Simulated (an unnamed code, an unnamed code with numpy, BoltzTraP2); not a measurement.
# Carriers in MoSe2, part 3 of 3

How do electrons and holes move in MoSe2? Find the band edges, their curvature and the transport coefficients against doping.

unnamed code; DFT PBE, scalar-relativistic, plane waves, PAW.

So far. Step 7 (Curvature at the band edges): The refined gap is 0.806 eV, 108 meV under the value on the ground-state mesh, which misses an extremum. Step 8 (Boltzmann transport at constant relaxation time): The thermal density-of-states mass of electrons, 2.1 mₑ, differs from 1.8 mₑ from the curvature and the valley count: higher valleys or non-parabolic bands add states within kT.

The database entry behind the starting cell has ideal inner coordinates that were not refined, so it need not match the best structure at ambient conditions.

**9. The same bands in BoltzTraP2**

BoltzTraP2 reads the same dense bands, as an independent check.

This step: DFT PBE, scalar-relativistic, plane waves, PAW; rigid bands, constant relaxation time (BoltzTraP2 26.3.1).

Run with:

```console
$ btp2 -vv -n 4 interpolate -m 3 -e -0.1 -E 0.1 boltztrap.boltztrap
$ btp2 -vv -n 4 integrate interpolation.bt2 300:801:250
```

Numbers of over 12 decimals in the logs are rounded to 6 here.

The log of the run:

```text
[... loader messages cut ...]
INFO    │ successfully loaded a VASP calculation
INFO    │ Fermi energy: 0.473341
INFO    │ Number of independent second-order linear response tensors: 2
INFO    │ Nvalence (before BANDANA) = 92.0
INFO    │ BANDANA output
INFO    │ 38 0.307919 0.380034 True
INFO    │ 39 0.307919 0.402439 True
INFO    │ 40 0.325299 0.403379 True
INFO    │ 41 0.325299 0.404316 True
INFO    │ 42 0.363515 0.416962 True
INFO    │ 43 0.363515 0.418699 True
INFO    │ 44 0.406686 0.451500 True
INFO    │ 45 0.408494 0.457922 True
INFO    │ 46 0.488772 0.549976 True
INFO    │ 47 0.501060 0.549976 True
INFO    │ 48 0.517543 0.552055 True
INFO    │ 49 0.518700 0.556005 True
INFO    │ 50 0.531834 0.575640 True
INFO    │ 51 0.538434 0.585779 True
INFO    │ 52 0.554943 0.606168 True
INFO    │ 53 0.558210 0.616918 True
INFO    │ Nvalence (after BANDANA chops off low and high lying bands) = 16.0
INFO    │ there are 111 irreducible k points in the input
INFO    │ 333 irreducible k points have been requested
INFO    │ 24 unique rotations
INFO    │ 7992 total k points in the sphere
INFO    │ 449 irreducible k points have been generated
INFO    │ the interpolation took 0.0485 s
INFO    │ about to save the results to <dir>
INFO    │ saving the results took 0.0315 s
INFO    │ successfully loaded a BT2 calculation
INFO    │ Fermi energy: 0.473341
INFO    │ sucessfully loaded interpolation.bt2
INFO    │ rebuilding the bands took 0.13 s
INFO    │ com
```

Run time: 4.8 s. Hardware: 4 threads of Arm Neoverse V2, shared host; peak memory 0.96 GiB.

Resolved: 1.6 or more steps of the interpolation mesh to the thermal or Fermi wavevector, and some 400 points in the thermal shell; interpolated between the rows of .condtens and .halltens to the stated doping; y agrees with x. Transport, by row:

| T (K) | doping (cm^-3, + holes) | mu - E_VBM (eV) | S x (uV/K) | S z (uV/K) | sigma/tau x (1/(Ω m s)) | sigma/tau z (1/(Ω m s)) | kappa_e/tau x (W/(m K s)) | kappa_e/tau z (W/(m K s)) | R_H xyz, B along z (cm³/C) | resolved by the mesh |
| --- | --- | --- | --- | --- | --- | --- | --- | --- | --- | --- |
| 300 | -1.00e21 | 0.9822 | -51.2 | -68.6 | 3.91e19 | 5.67e19 | 2.71e14 | 4.52e14 | -0.00602 | no |
| 300 | -3.00e20 | 0.879 | -110.3 | -135.8 | 1.35e19 | 1.88e19 | 8.25e13 | 8.82e13 | -0.0198 | no |
| 300 | -1.00e20 | 0.8278 | -187.5 | -236.5 | 4.85e18 | 5.07e18 | 2.56e13 | 2.83e13 | -0.0566 | no |
| 300 | -3.00e19 | 0.7886 | -287.6 | -332.3 | 1.48e18 | 1.43e18 | 7.28e12 | 8.81e12 | -0.187 | no |
| 300 | -1.00e19 | 0.7578 | -381.5 | -423.8 | 4.97e17 | 4.72e17 | 2.39e12 | 2.96e12 | -0.559 | no |
| 300 | -1.00e18 | 0.6973 | -579.5 | -620.7 | 4.98e16 | 4.70e16 | 2.36e11 | 2.95e11 | -5.59 | no |
| 300 | 1.00e18 | 0.0839 | 487.4 | 495.8 | 3.38e16 | 2.70e16 | 1.85e11 | 1.23e11 | 6.34 | no |
| 300 | 1.00e19 | 0.0209 | 291.4 | 295.5 | 3.38e17 | 2.76e17 | 1.89e12 | 1.29e12 | 0.632 | no |
| 300 | 3.00e19 | -0.0151 | 201.6 | 199.9 | 1.02e18 | 8.46e17 | 5.91e12 | 4.24e12 | 0.21 | no |
| 300 | 1.00e20 | -0.0725 | 116 | 107.8 | 3.38e18 | 2.82e18 | 2.20e13 | 1.45e13 | 0.0629 | no |
| 300 | 3.00e20 | -0.1627 | 72.2 | 41.6 | 1.00e19 | 6.14e18 | 7.13e13 | 4.85e13 | 0.0208 | no |
| 300 | 1.00e21 | -0.3126 | 54.7 | 43.7 | 3.08e19 | 2.52e19 | 2.38e14 | 1.01e14 | 0.00643 | no |
| 550 | -1.00e21 | 0.9702 | -93.7 | -104.9 | 3.75e19 | 5.87e19 | 4.41e14 | 6.71e14 | -0.00597 | no |
| 550 | -3.00e20 | 0.8572 | -170.6 | -188.9 | 1.27e19 | 1.79e19 | 1.29e14 | 1.77e14 | -0.0199 | no |
| 550 | -1.00e20 | 0.7877 | -256.9 | -284.3 | 4.40e18 | 5.74e18 | 4.20e13 | 5.37e13 | -0.0589 | yes |
| 550 | -3.00e19 | 0.7245 | -358 | -388.3 | 1.34e18 | 1.69e18 | 1.24e13 | 1.57e13 | -0.195 | yes |
| 550 | -1.00e19 | 0.6707 | -451.9 | -483 | 4.49e17 | 5.58e17 | 4.12e12 | 5.18e12 | -0.584 | yes |
| 550 | -1.00e18 | 0.5608 | -649.3 | -680.9 | 4.50e16 | 5.57e16 | 4.39e11 | 5.38e11 | -5.83 | yes |
| 550 | 1.00e18 | 0.1958 | 570.7 | 554.4 | 3.36e16 | 2.59e16 | 4.25e11 | 2.92e11 | 6.3 | yes |
| 550 | 1.00e19 | 0.0842 | 374.9 | 358.3 | 3.35e17 | 2.58e17 | 3.91e12 | 2.48e12 | 0.631 | yes |
| 550 | 3.00e19 | 0.0266 | 283.6 | 264.9 | 1.00e18 | 7.70e17 | 1.19e13 | 7.65e12 | 0.21 | yes |
| 550 | 1.00e20 | -0.049 | 191.7 | 168.3 | 3.33e18 | 2.45e18 | 4.19e13 | 2.75e13 | 0.0631 | no |
| 550 | 3.00e20 | -0.1457 | 128 | 110.3 | 9.83e18 | 6.17e18 | 1.32e14 | 9.10e13 | 0.0209 | yes |
| 550 | 1.00e21 | -0.297 | 88.6 | 78.1 | 3.08e19 | 1.96e19 | 4.28e14 | 2.02e14 | 0.00624 | yes |
| 800 | -1.00e21 | 0.9477 | -131.8 | -139.2 | 3.50e19 | 5.51e19 | 5.53e14 | 8.21e14 | -0.00597 | no |
| 800 | -3.00e20 | 0.8214 | -216.3 | -231.1 | 1.16e19 | 1.72e19 | 1.68e14 | 2.38e14 | -0.0201 | yes |
| 800 | -1.00e20 | 0.732 | -305.2 | -324.1 | 4.01e18 | 5.69e18 | 5.58e13 | 7.65e13 | -0.06 | yes |
| 800 | -3.00e19 | 0.6441 | -406.6 | -427.3 | 1.22e18 | 1.70e18 | 1.72e13 | 2.30e13 | -0.199 | yes |
| 800 | -1.00e19 | 0.5671 | -497.3 | -520 | 4.09e17 | 5.68e17 | 7.23e12 | 8.70e12 | -0.592 | yes |
| 800 | -1.00e18 | 0.4231 | -480.7 | -592 | 5.93e16 | 7.66e16 | 1.25e13 | 9.84e12 | -3.06 | yes |
| 800 | 1.00e18 | 0.3116 | 332 | 125.4 | 5.13e16 | 4.32e16 | 1.43e13 | 1.62e13 | 2.25 | yes |
| 800 | 1.00e19 | 0.1665 | 435.5 | 406 | 3.29e17 | 2.33e17 | 8.26e12 | 6.46e12 | 0.62 | yes |
| 800 | 3.00e19 | 0.087 | 348.4 | 323.1 | 9.80e17 | 6.86e17 | 1.93e13 | 1.18e13 | 0.209 | yes |
| 800 | 1.00e20 | -0.0092 | 253.7 | 228.7 | 3.24e18 | 2.20e18 | 6.32e13 | 3.71e13 | 0.0629 | yes |
| 800 | 3.00e20 | -0.1171 | 180.6 | 160 | 9.54e18 | 5.95e18 | 1.90e14 | 1.05e14 | 0.0209 | yes |
| 800 | 1.00e21 | -0.2732 | 125 | 101 | 2.99e19 | 1.73e19 | 5.86e14 | 2.38e14 | 0.00618 | yes |

**10. Transport again, with the gap or the interpolation changed**

A gap that is too small overstates the minority carriers when hot, so the conduction bands are shifted up rigidly.

This step: DFT PBE, scalar-relativistic, plane waves, PAW (unnamed code with numpy post-processing).

This step gave:

```yaml
gap_used: 1.149 eV
```

Mean of the diagonal. The Seebeck coefficient by n-type doping:

| n-type doping (cm^-3) | 300 K (μV/K) | 600 K (μV/K) | 900 K (μV/K) |
| --- | --- | --- | --- |
| 1.0e17 | -785 | -867 | -420 |
| 1.0e18 | -587 | -670 | -696 |
| 3.0e18 | -492 | -575 | -624 |
| 1.0e19 | -389 | -471 | -523 |
| 3.0e19 | -296 | -377 | -429 |
| 1.0e20 | -197 | -276 | -327 |
| 3.0e20 | -117 | -187 | -236 |
| 1.0e21 | -54.5 | -105 | -147 |

Mean of the diagonal. Seebeck coefficient against p-type doping:

| p-type doping (cm^-3) | 300 K (μV/K) | 600 K (μV/K) | 900 K (μV/K) |
| --- | --- | --- | --- |
| 1.0e17 | 687 | 776 | 34.3 |
| 1.0e18 | 489 | 579 | 594 |
| 3.0e18 | 394 | 484 | 551 |
| 1.0e19 | 292 | 381 | 454 |
| 3.0e19 | 201 | 289 | 362 |
| 1.0e20 | 111 | 196 | 266 |
| 3.0e20 | 61.1 | 133 | 192 |
| 1.0e21 | 51.4 | 94 | 129 |

Settings: bands on 18×18×4 points, 759 star functions (5 a point), sums on 120×120×24; conduction bands shifted by 0.34 eV, to a gap of 1.15 eV (a typed value near the measured gaps).

For p-type 1e18 cm⁻³ at 900 K the Seebeck coefficient goes from 31 to 594 µV/K.

**11. Outcome**

```
gap                                                      : 0.806 eV, indirect
valence-band maximum                                     : Γ
conduction-band minimum                                  : Γ–K at 0.55
electron masses (mₑ)                                     : 0.482, 0.495, 0.703
electron valleys                                         : 6
hole masses (mₑ)                                         : 0.811, 0.811, 1.47
Seebeck coefficient at 300 K, n-type 1e19 cm⁻³ (x, y, z) : -380, -380, -407 µV/K
Seebeck coefficient at 300 K, p-type 1e19 cm⁻³ (x, y, z) : 289, 289, 297 µV/K
```

MoSe2 has an indirect gap of 0.81 eV at this level, from Γ to Γ–K at 0.55, with conductivity masses of 0.54 mₑ (from the curvature) for electrons and 0.95 mₑ for holes. At 1e20 cm⁻³ and 300 K the power factor over τ is larger for electrons, by a factor of 4.8; equal relaxation times are assumed, which favours heavy bands. At low doping and high temperature, carriers excited across this gap cut the Seebeck coefficient and raise the Lorenz number. Between 1e17 and 1e18 cm⁻³ the Seebeck coefficient of holes falls by 198 µV/K, the (k/e) ln 10 = 198 µV/K a decade of a non-degenerate gas. Semilocal functionals usually give gaps that are too small, and light masses that are too light along with them. Spin–orbit coupling is left out, which can shift and split bands of the heavier elements. The cell is held at the given size, where this functional leaves a pressure of 2.9 GPa; gaps, masses and elastic constants belong to that cell. If the crystal is layered, the relaxed spacing and all that follows from it lack the dispersion forces that bind the layers.

Calculation against experiment:

```
                 quantity  measured              PBE
band gap (least gap) (eV)      1.16  0.81 (-0.35 eV)
```

Measured values from arxiv:2208.02505 (2022).

How well it matches: The band gap is off by -0.35 eV: fair agreement. Local and semilocal functionals usually give gaps below the measured ones. An optical gap can lie under the band gap by the exciton's binding. Zero-point and thermal motion shift the measured gap.

[Launcher and loader lines and one remark on files are left out of these logs.]

[Logs are printed without paths, hosts, clocks, repeated set-up lines and the standing remarks that a program may print on its own settings, such as how far it seeks lower states.]

[Hosts, paths, dates, database ids (printed as entryN), source tags and the programs' standing remarks are cut or masked in the printed files.]
